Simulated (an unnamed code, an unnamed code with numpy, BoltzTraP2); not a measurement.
# Strain and the band edges of AlGaP2, part 2 of 2

Aim: how do the band edges of AlGaP2 move and split under small strains? The cell was relaxed beforehand at this level; its volume lies 0.4 % under that of the starting entry.

unnamed code; DFT PBEsol, scalar-relativistic, plane waves, PAW.

So far. Step 5 (Strained cell: uniform, -0.5 %): The pressure is 1.34 GPa.

## Step 8: Strained cell: along z, +0.5 %

A stretch along z gives the potentials and stresses for that axis.

The cell differs from the one that the last finished run ended in (a 3.840 → 3.859 Å, c 5.452 → 5.480 Å).

input.yaml

```yaml
crystal:
  lattice:
    - [3.8590823437, 0.0, 0.0]
    - [0.0, 3.8590823437, 0.0]
    - [0.0, 0.0, 5.4796096048]
  atoms:
    - { symbol: Al, position: [0.5, 0.5, 0.5] }
    - { symbol: Ga, position: [0.0, 0.0, 0.0] }
    - { symbol: P, position: [0.0, 0.5, 0.2496783549] }
    - { symbol: P, position: [0.5, 0.0, 0.7503216451] }
kpoints:
  mp_grid: { grid: [6, 6, 4] }
hamiltonian:
  xc: pbesol
scf:
  occupations: { method: gaussian, width: 0.01 }
  n_extra_bands: 8
output:
  forces: true
  stress: true
  eigenvalues: true
  eigenstates:
    kpoints:
      - [0.5, 0.5, 0.0]
      - [0.0, 0.0, -0.099556831]
      - [0.0, 0.5, 0.5]
      - [0.5, 0.0, 0.5]
      - [0.0, 0.0, 0.0]
  write_potential: true
  volumetric_format: npy
relax:
  adjacent_minimum: "off"
  f_tol: 0.002
  max_steps: 30
```

Command:

```bash
$ dft run input.yaml --threads 2 --pin off --max-ram 5120MiB --backend cpu --events-out ev --progress --plain --runs-dir out
```

Numbers of over 12 decimals in the logs are rounded to 6 here.

Log:

```text
[...]
Crystal: 4 atoms, lattice volume = 81.605 Å³
Basis set: ecut = 420 eV, 1611 PW (Γ), exchange–correlation on 54×54×80 points (8 copies of the dense FFT grid, shifted against one another)
Bands: 21, of which v1, the nominal top of the filled ones, is band 13 counted from 1 (12 counted from 0)
Symmetry: 8 space group operations
[...]
k-point 29: bands = [... 9 lower, 2.4228, 2.6476, 2.7872, 2.7872, 10.2778, 10.2778, 10.9612, 11.5297, ... 4 higher]
--- Relaxed structure (1 steps of the walk, 1 accepted, 0 SCFs on fresh bases) ---
  F+E_penalty+E_count = -5749.76710068 eV   max|allowed force component| = 1.090e-3 eV/Å
  atoms:
    - { symbol: Al, position: [0.5, 0.5, 0.500000] }
    - { symbol: Ga, position: [0.0, 0.0, 0.0] }
    - { symbol: P, position: [0.0, 0.5, 0.249678] }
    - { symbol: P, position: [0.5, 0.0, 0.750322] }
[key lines of the parts left out:]
SCF converged after 7 iterations
Free energy (F): -5749.767101 eV
Fermi energy:    6.671706 eV
P = ⅓ Tr σ = -0.4170 GPa (-4.170 kbar)
```

Wall time 2.1 s (2 threads of INTEL XEON PLATINUM 8581C at 2.30GHz (Emerald Rapids), shared host); peak memory 0.47 GiB; 3.9 s of CPU time.

From the run's Fermi level; bands 1 to 13 are filled. Levels at the listed points:

| k1 | k2 | k3 | band 11 (eV) | band 12 (eV) | band 13 (eV) | band 14 (eV) | band 15 (eV) | band 16 (eV) |
| --- | --- | --- | --- | --- | --- | --- | --- | --- |
| 0.5 | 0.5 | 0 | -3.152 | -3.152 | -3.107 | 0.7332 | 0.7332 | 0.8088 |
| 0 | 0 | -0.0996 | -1.084 | -0.8378 | -0.8378 | 0.7819 | 1.258 | 2.209 |
| 0 | 0.5 | 0.5 | -1.689 | -1.655 | -1.633 | 0.9079 | 1.909 | 3.761 |
| 0.5 | 0 | 0.5 | -1.689 | -1.655 | -1.633 | 0.9079 | 1.909 | 3.761 |
| 0 | 0 | 0 | -0.805 | -0.7332 | -0.7332 | 0.825 | 1.034 | 1.993 |

## Step 9: Strained cell: along z, -0.5 %

The opposite sign, so that central differences cancel the even orders.

The cell differs from the one that the last finished run ended in (c 5.480 → 5.425 Å).

input.yaml: that of step 8 with these lines changed.

```diff
@@ -4,3 +4,3 @@
     - [0.0, 3.8590823437, 0.0]
-    - [0.0, 0.0, 5.4796096048]
+    - [0.0, 0.0, 5.4250861262]
   atoms:
```

Log:

```text
[...]
Crystal: 4 atoms, lattice volume = 80.793 Å³
Basis set: ecut = 420 eV, 1571 PW (Γ), exchange–correlation on 54×54×80 points (8 copies of the dense FFT grid, shifted against one another)
Bands: 21, of which v1, the nominal top of the filled ones, is band 13 counted from 1 (12 counted from 0)
Symmetry: 8 space group operations
[...]
k-point 29: bands = [... 9 lower, 2.4875, 2.7169, 2.8555, 2.8555, 10.4545, 10.4545, 11.1935, 11.7544, ... 4 higher]
--- Relaxed structure (2 steps of the walk, 2 accepted, 0 SCFs on fresh bases) ---
  F+E_penalty+E_count = -5749.76742312 eV   max|allowed force component| = 7.931e-4 eV/Å
  atoms:
    - { symbol: Al, position: [0.5, 0.5, 0.5] }
    - { symbol: Ga, position: [0, 0.0, 0.0] }
    - { symbol: P, position: [0, 0.5, 0.249735] }
    - { symbol: P, position: [0.5, 0.0, 0.750265] }
[key lines of the parts left out:]
SCF converged after 6 iterations
Free energy (F): -5749.767423 eV
Fermi energy:    6.774132 eV
P = ⅓ Tr σ = 0.4422 GPa (4.422 kbar)
```

It took 4.5 s on 2 threads; peak memory 0.44 GiB.

From the run's Fermi level; bands 1 to 13 are filled. Levels at the listed points:

| k1 | k2 | k3 | band 11 (eV) | band 12 (eV) | band 13 (eV) | band 14 (eV) | band 15 (eV) | band 16 (eV) |
| --- | --- | --- | --- | --- | --- | --- | --- | --- |
| 0.5 | 0.5 | 0 | -3.15 | -3.15 | -3.101 | 0.7417 | 0.7417 | 0.8412 |
| 0 | 0 | -0.0996 | -1.043 | -0.8491 | -0.8491 | 0.7347 | 1.225 | 2.275 |
| 0 | 0.5 | 0.5 | -1.706 | -1.676 | -1.61 | 0.9498 | 1.949 | 3.742 |
| 0.5 | 0 | 0.5 | -1.706 | -1.676 | -1.61 | 0.9498 | 1.949 | 3.742 |
| 0 | 0 | 0 | -0.7675 | -0.7417 | -0.7417 | 0.7793 | 1.012 | 2.046 |

## Step 10: Deformation potentials

Levels of different cells share no zero. Differences between bands need none; single edges are taken against the potential at the nuclei and a deep semicore band.

This step: DFT PBEsol, scalar-relativistic, plane waves, PAW (unnamed code with numpy post-processing).

Numbers from this step:

```
modulus for uniform scaling (Voigt)     : 86.1 GPa
conduction volume potential             : 0.52 eV, from the deepest semicore band
valence volume potential                : -1.514 eV, from the deepest semicore band
longitudinal constants                  : 161.3, 161.3, 131.1 GPa, along x, y and z of the run's Cartesian frame, ions relaxed
bulk modulus                            : 86.1 GPa
volume deformation potential of the gap : 2.034 eV, dE_gap/dlnV
pressure coefficient of the gap         : -23.6 meV/GPa
```

Central differences at +-0.005; hydro per unit volume strain; mean over a degenerate set; potential at the nuclei: smooth potential under a Gaussian of 0.2 Å, mean over atoms; neither reference gives absolute potentials; axial rows are left out, since a level close to the edge can cross it under strain. Deformation, by row:

| strain | band | point | kx (Å⁻¹) | ky (Å⁻¹) | kz (Å⁻¹) | dE/d(strain), from the electrostatic potential at the nuclei (eV) | the same from the deepest semicore band (eV) | lowest branch less the mean (eV) | highest branch less the mean (eV) |
| --- | --- | --- | --- | --- | --- | --- | --- | --- | --- |
| hydro | conduction | M | -0.814 | -0.814 | 0 | 2.031 | 0.52 | 0 | 0 |
| hydro | conduction | Γ-Z 0.20 | 0 | 0 | -0.115 | 1.279 | -0.232 | - | - |
| hydro | conduction | R | 0 | -0.814 | -0.576 | -3.1 | -4.611 | - | - |
| hydro | valence | Γ | 0 | 0 | 0 | -0.003 | -1.514 | 0 | 0 |

One per cent more volume, by uniform scaling, moves the gap of 1.48 eV by +20 meV.

## Step 11: What came out

```yaml
modulus_for_uniform_scaling_voigt: 86.1 GPa
conduction_volume_potential: 0.52 eV, from the deepest semicore band
valence_volume_potential: -1.514 eV, from the deepest semicore band
longitudinal_constants: 161.3, 161.3, 131.1 GPa, along x, y and z of the run's Cartesian frame, ions relaxed
bulk_modulus: 86.1 GPa
volume_deformation_potential_of_the_gap: 2.034 eV, dE_gap/dlnV
pressure_coefficient_of_the_gap: -23.6 meV/GPa
```

**Reading.** The gap changes by 2.03 eV per unit of uniform volume strain, and by -24 meV per GPa of hydrostatic pressure. Uniform shrinking of the cell narrows the gap. Differences between bands need no reference. Shifts of a single edge depend on the reference, and neither one used here is absolute. The order of the valleys is fragile: by their volume potentials in PBEsol the Γ–Z at 0.20 valley drops below the M valley at a volume change of about +2.8 %. Spin–orbit coupling is left out, which can shift and split bands of the heavier elements.

[Launcher and loader lines and one remark on files are left out of these logs.]

[Logs are printed without paths, hosts, clocks, repeated set-up lines and the standing remarks that a program may print on its own settings, such as how far it seeks lower states.]

[Hosts, paths, dates, database ids (printed as entryN), source tags and the programs' standing remarks are cut or masked in the printed files.]
